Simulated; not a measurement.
# NaZnF3 (Pnma): H_i (6-fold void), q = −1, part 2 of 2

One charge state (−1) of a hydrogen interstitial in NaZnF3 (Pnma), run in a cell of 80 host atoms with 1 H put in.

Plane-wave PAW DFT, PBEsol; relaxation and single points of a defect supercell at fixed charge in a uniform background.

So far: Set-up; Geometry, PBEsol.

## 3. Single point on the relaxed structure

Level of this step: plane-wave PAW DFT, PBEsol; single point of a charged defect supercell on the structure relaxed with PBEsol.

This run also reports how far each state near the gap is spread.

Input file qm1.point/input.yaml:

```yaml
crystal:
  checkpoint: "../qm1.relax.run"
  host: checkpoint
total_charge: -1
basis:
  ecutwfc: 420
  xc_grid: 2
hamiltonian:
  xc: pbesol
kpoints:
  mp_grid: { grid: [1, 1, 1] }
scf:
  occupations: { method: fixed }
  max_iter: 100
output:
  forces: true
  eigenvalues: true
  charged_corrections:
    epsilon: 2.34
    static_epsilon: [8.15, 14.76, 7.91]
    defect_position: [0.241095, 0.45083, 0.559345]
  eigenstates: { localisation: true }
  populations: true
  band_densities: [{ bands: [v1, v1] }, { bands: [c1, c1] }]
  write_density: true
  write_potential: true
  volumetric_format: npy
checkpoint:
  read: "../qm1.relax.run"
  write: "../qm1.point.run"
  compress: false
  write_wavefunctions: false
  write_every: 100000
```

The run is started by

```bash
$ dft run input.yaml --threads 4 --pin off --max-ram 6594MiB --backend cpu --events-out ev --progress --plain --runs-dir out
```

Numbers of over 12 decimals in the logs are rounded to 6 here.

The program printed:

```text
[...]
crystal.checkpoint: the structure is that of <dir>, a `relax` run, at its step 14: its result, under pbesol at a charge of -1 e; 81 atoms read, 0 with a starting moment; crystal.structure_sha256 for this input is
[...]
Crystal: 81 atoms, lattice volume = 936.794 Å³
Basis set: ecut = 420 eV, 18313 PW (Γ), exchange–correlation on 150×150×150 points (8 copies of the dense FFT grid, shifted against one another)
Bands: 418, of which v1, the nominal top of the filled ones, is band 337 counted from 1 (336 counted from 0)
Symmetry: 1 space group operations
[...]
k-points: 1
[...]
SCF iter   1: F=—  HF=-114602.529791 eV  |F-HF|=—  |Δ(HF+E_count)|=         —  Δρ=2.47e-6  dr2=5.74e-8  ethr=2.70e-11  ⟨swp⟩=3.0  Hψ=1022  notcnv=0
[...]
SCF iter   2: F=-114602.529791 eV  HF=-114602.529791 eV  |F-HF|=3.96e-9  |Δ(HF+E_count)|=   1.11e-9  Δρ=1.08e-6  dr2=2.01e-8  ethr=8.52e-12  ⟨swp⟩=7.0  Hψ=2307  notcnv=0
SCF 1 converged in 2 iterations: F = -114602.529791 eV  dr2 = 2.01e-8
[...]
SCF converged after 2 iterations
Free energy (F): -114602.529791 eV
[...]
Internal energy: -114602.529791 eV  (E = F + TS)
E sigma→0 (E₀):  -114602.529791 eV
Fermi energy:    4.458104 eV
[...]
--- Forces (eV/Å), atoms counted from 1 ---
  atom   1  Na     0.00157510    -0.00150350     0.00316501
  atom   2  Na     0.00166443    -0.00086027     0.00166452
  [... 3 atoms left out ...]
  atom   6  Na     0.00150822     0.00314879    -0.00292392
  [... 7 atoms left out ...]
  atom  14  Na     0.00143720     0.00247159     0.00141621
  [... 5 atoms left out ...]
  atom  20  Zn    -0.00077160    -0.00417203     0.00017461
  atom  21  Zn     0.01565132     0.00517819     0.01541028
  [... 16 atoms left out ...]
  atom  38  F      0.00208585     0.00123341    -0.00481662
  [... 4 atoms left out ...]
  atom  43  F      0.00164091    -0.00037800    -0.00123285
  [... 9 atoms left out ...]
  atom  53  F     -0.00026623     0.00024279     0.00207764
  [... 11 atoms left out ...]
  atom  65  F     -0.00150413    -0.00808347    -0.00250900
  [... 8 atoms left out ...]
  atom  74  F     -0.00095419    -0.01165827    -0.00258440
  [... 6 atoms left out ...]
  atom  81  H     -0.01707195     0.00159549    -0.01116869
  max |Σ_I F_I| component: 7.11e-5 eV/Å
--- Charged-cell corrections in eV (Makov–Payne, q = -1.000 e, ε = 2.340 of the electrons, [8.150, 14.760, 7.910] with the ions) ---
[...]
E_corr1          = +0.908113  (monopole, q²α_M/2εL)
  F Makov-Payne    = n/a  (the rows are of the electrons' constant alone; dft place-levels tells what screens the charge)
[...]
--- Band table (eV) ---
[...]
--- Löwdin populations: 81 sites ---
  site symbol       q [e]
     0     Na      8.2566
     1     Na      8.2443
  [... 3 atoms left out ...]
     5     Na      8.2657
  [... 7 atoms left out ...]
    13     Na      8.2526
  [... 5 atoms left out ...]
    19     Zn     10.4816
    20     Zn     10.5804
  [... 16 atoms left out ...]
    37      F      7.7090
  [... 4 atoms left out ...]
    42      F      7.7102
  [... 9 atoms left out ...]
    52      F      7.7165
  [... 11 atoms left out ...]
    64      F      7.7213
  [... 8 atoms left out ...]
    73      F      7.7112
  [... 6 atoms left out ...]
    80      H      1.4766
  spilling = 0.004280 (of n_electrons = 674.000000)
--- Band densities, each state counted as filled ---
  window                                       electrons  max residual (eV)  cut levels
  bands: [v1, v1]                               2.000000             2.3e-9           0
  bands: [c1, c1]                               2.000000             3.4e-5           0
```

The job ended after 9 s (4 threads of Arm Neoverse V2, shared host; peak memory 1.4 GiB; 33 s of CPU time).

From eigenstates.tsv, first k-point; energies on the run's zero. The participation number counts the atoms that a state is spread over, of 81; bands count from 0.

```csv
spin,band,energy (eV),occupation,participation,largest share on,share
both,331,3.180,2.00,26.5,Zn23,0.09
both,332,3.265,2.00,23.9,Zn24,0.06
both,333,3.292,2.00,26.2,Zn18,0.08
both,334,3.322,2.00,24.7,Zn27,0.08
both,335,3.352,2.00,27.7,Zn23,0.08
both,336,4.458,2.00,5.3,H81,0.38
both,337,7.372,0.00,68.2,Zn18,0.03
both,338,9.251,0.00,15.1,Zn20,0.18
both,339,9.689,0.00,29.1,Zn24,0.08
both,340,9.762,0.00,20.3,Zn26,0.13
both,341,9.763,0.00,35.3,Zn29,0.09
```

Under PBEsol at the zone centre alone, the highest filled state is spread over 5 of 81 atoms, and the lowest empty one, 2.91 eV above it, is spread over 68 of 81 atoms.

Löwdin populations of the atoms near the centre, and their excess over far atoms of the same element, which can also hold differences between inequivalent host sites (the log counts sites from 0):

```
atom  distance from the centre (Å)  electrons  excess
 H81                          1.25      1.477       -
Zn21                          1.87     10.580   0.118
Na14                          1.89      8.253   0.007
 F74                          2.02      7.711   0.001
 F53                          2.04      7.717   0.007
 F65                          2.10      7.721   0.011
 Na6                          2.48      8.266   0.020
Zn20                          2.67     10.482   0.019
```

Smooth density of the highest filled band in the ac plane at fractional y = 0.451, through the centre, with atoms of Na and F and H within 0.45 Å of it.

Ten steps, logarithmic in the rise over the least value, from '0' (0.00 Å⁻³) to '9' (0.50 Å⁻³), each cell a mean:
```
0000000000000000000000000000000
0000000000000000000000000000000
0000000000000000000000000000000
0110000000000000000022000000000
0000000000000000000111000000000
0000000000000000000000000000000
0000000001110000000000000000000
0000000023443100000000000000000
0000000235676420000000000000000
0000001357998531000000000000000
0000001357998642100000000000000
0000001235776531000000000000000
0000000023444321000000000000000
0000000001122100000000000000000
0000000000000000100000000000000
0000000000000000100000000000000
0001000000000000000000000000000
0000000000000000000000000000000
0000000000000000000000000000000
0000000000000000000000000000000
0000000000000000000000000000000
0000000000000000000000000000000
0000000000000000000000000000000
0000000000000000000000000000000
```
Columns run along a (11.0 Å), rows up along c (11.0 Å). Atoms in or near the plane, at fractional coordinates: Na at (0.37, 0.85), Na at (0.88, 0.35), Na at (0.11, 0.09), Na at (0.62, 0.60), F at (0.07, 0.87), F at (0.56, 0.36), F at (0.12, 0.32), F at (0.66, 0.85), F at (0.92, 0.12), F at (0.37, 0.17), F at (0.87, 0.68), H at (0.37, 0.58).

Smooth density of the lowest empty band in the ac plane at fractional y = 0.451, through the centre, with atoms of Na and F and H within 0.45 Å of it.

Ten even steps from '0' (0.00 × 1e-2 Å⁻³) to '9' (4.47 × 1e-2 Å⁻³), each cell a mean:
```
0000000000000000000000000000000
0000000000000000000000000000000
0000000000000000000000000000000
0000000000000000000110000000000
0000000000000000000000000000000
0000000000000000000000000000000
0000000000000000000000000000000
0000000000000000000000000000000
0000000000121000000000000021000
0000000002684100000000000000000
0000000002794100000000000000000
0000000001221000000000000000000
0000000000000000000000000000000
0000000000000000000000000000000
0000000000000000000000000000000
0000000000000000020000000000000
0000000000000000000000000000000
0000000000000000000000000000000
0000000000000000000000000000000
0000000000000000000000000000000
0000000000110000000000000000000
0000000000000000000000000001000
0000000000000000000000000000000
0000000000000000000000000000000
```
Columns run along a (11.0 Å), rows up along c (11.0 Å). Atoms in or near the plane, at fractional coordinates: Na at (0.37, 0.85), Na at (0.88, 0.35), Na at (0.11, 0.09), Na at (0.62, 0.60), F at (0.07, 0.87), F at (0.56, 0.36), F at (0.12, 0.32), F at (0.66, 0.85), F at (0.92, 0.12), F at (0.37, 0.17), F at (0.87, 0.68), H at (0.37, 0.58).

Electrostatic potential energy in the ac plane at fractional y = 0.451, through the centre, with atoms of Na and F and H within 0.45 Å of it. With pseudopotentials it is smooth inside the atoms' cores, unlike the true potential.

Values in eV, 13 rows by 16 columns, each cell a mean:
```
  9   8   9  10   9   7   7   9  10   9  10  10   8   5   7  10
-18  -8   9   9   4 -19 -12   7   9   4  -8   7   4  -7   3   8
 -3   2   9   9   4 -19 -11   7  10   0 -19   5   8   5   7   9
  8   7   8  10   9   7   8  10  10   8   8  10  10   1   6  10
  3 -11   2   9  10   8   9  10   6 -14 -15   6   7 -24  -9   9
  5  -3   4   9   9  -7   2   9   5 -19 -19   5   9   8   9   9
  9   9   9  10   9   8   9  10   9   6   7   9  10   9   9  10
 10  10  10   9   5   0   6   9   3   6  10  10   8   2   3   8
  7 -12   2   9   3  -7   4   7 -24 -10   9   9   4 -25 -22   5
  7 -12   2  10   8   7   9  10   7   8  10  10   7  -1   0   8
  8   4   5   9   8 -16  -2   9   7   4   7  10  10   9   7   9
  1 -28 -20   6   8  -9   1   8   2 -10   3   9  10   2 -25   2
  5 -10  -4   8  10   9  10   9   7   4   7   9  10   8   3   9
```
Columns run along a (11.0 Å; values clipped at the 3rd and 97th percentile), rows up along c (11.0 Å). Atoms in or near the plane, at fractional coordinates: Na at (0.37, 0.85), Na at (0.88, 0.35), Na at (0.11, 0.09), Na at (0.62, 0.60), F at (0.07, 0.87), F at (0.56, 0.36), F at (0.12, 0.32), F at (0.66, 0.85), F at (0.92, 0.12), F at (0.37, 0.17), F at (0.87, 0.68), H at (0.37, 0.58).

## 4. Outcome

```
charge                                                                 : −1
total moment                                                           : none, the run has no spin polarisation
energy gained in the first finished relaxation of this state as set up : 3.56 eV, from the start as set up
largest displacement from the places given at the start                : 1.54 Å
neighbours of H81                                                      : Zn 1.61, Zn 2.12, F 2.19, Na 2.37, F 2.46, F 2.55 Å
highest filled state at the first k-point                              : spread over 5 of 81 atoms
lowest empty state at the first k-point                                : 2.91 eV above it, spread over 68 of 81 atoms
```

At charge −1 the cell relaxes by 3.56 eV from its start (a figure that depends in part on that start) in its first finished relaxation; after the last one (PBEsol) atoms stand up to 1.54 Å from the places given at the start; at the first k-point the highest filled state is spread over 5 of 81 atoms and the lowest empty one lies 2.91 eV above it. The energy fell by 3.563 eV from the randomly displaced start; against the sites as typed, F50 ends farthest off, by 1.54 Å, once the mean shift is taken out. H81 ends 1.25 Å from where it was put, so the defect's name tells the start alone. Keep in mind: sampling at the zone centre alone can move energies of charged and open-shell states by tenths of an eV or more in cells of this size; PBEsol makes the gap too small and tends to spread out bound carriers.

[Logs are printed without paths, hosts, clocks, repeated set-up lines and the standing remarks that a program may print on its own settings, such as how far it seeks lower states.]

[Hosts, paths, dates, database ids (printed as entryN), source tags and the programs' standing remarks are cut or masked in the printed files.]

[A defect's name tells the site on which it was built; relaxed atoms can leave that site.]

[For some hosts the program warned that the k-mesh of the response run may be too coarse for force constants and the static dielectric constant; such warnings are not shown here.]
